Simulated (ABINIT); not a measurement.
Planning a run of ABINIT 10.8.3 on Al2O3 (R-3). The input:

```
acell 3*1.0 Angstrom
rprim 
  2.326836013491 1.343399398772 4.328827438993
  -2.326836013491 1.343399398772 4.328827438993
  -0.000000000000 -2.686798797476 4.328827439014
ntypat 2
znucl 13 8
natom 10
typat 1 1 1 1 2 2 2 2 2 2
xred 
  0.000000000000 0.000000000000 0.000000000000
  0.500000000000 0.500000000000 0.500000000000
  0.694119702153 0.694119702153 0.694119702153
  0.305880297847 0.305880297847 0.305880297847
  0.395282390269 0.108887837271 0.724749820426
  0.891112162729 0.275250179574 0.604717609731
  0.275250179574 0.604717609731 0.891112162729
  0.724749820426 0.395282390269 0.108887837271
  0.108887837271 0.724749820426 0.395282390269
  0.604717609731 0.891112162729 0.275250179574
pp_dirpath "pseudos"
pseudos "Al.upf, O.upf"
ecut 36
ngkpt 2 2 2
nshiftk 1
shiftk 0 0 0
kptopt 1
chksymbreak 0
iscf -2
irdden 1
istwfk *1
nband 156
nbdbuf 14
tolwfr 1e-09
nstep 60
prtvol 0
indata_prefix "in"
outdata_prefix "out"
tmpdata_prefix "tmp"
```

```sh
OMP_NUM_THREADS=2 mpirun -n 4 abinit run.abi > log
```

Question: How long will it take on 4 MPI ranks of Arm Neoverse V2, shared host, and how much memory?

It took 25 s; on shared hardware allow 12 s to 49 s. Peak host memory was 0.39 GiB.

[Paths, hosts, dates, memory and timing lines, banners, echoed tables and standing remarks are left out of the program output.]

[Logs are printed without paths, hosts, clocks, repeated set-up lines and the standing remarks that a program may print on its own settings, such as how far it seeks lower states.]

[Runs of the session that timed out or met a known fault of the program may be left out.]

[Hosts, paths, dates, database ids (printed as entryN), source tags and the programs' standing remarks are cut or masked in the printed files.]

[G0W0 gaps are taken among the corrected bands and points alone; a level outside them can change the order at an edge.]

[Where the unnamed code stands beside ABINIT at settings called matched, ABINIT's density can come from a denser mesh and the files from another edition; pairs whose starting gaps differed by over 0.03 eV were left out, so agreement reads better than it is.]
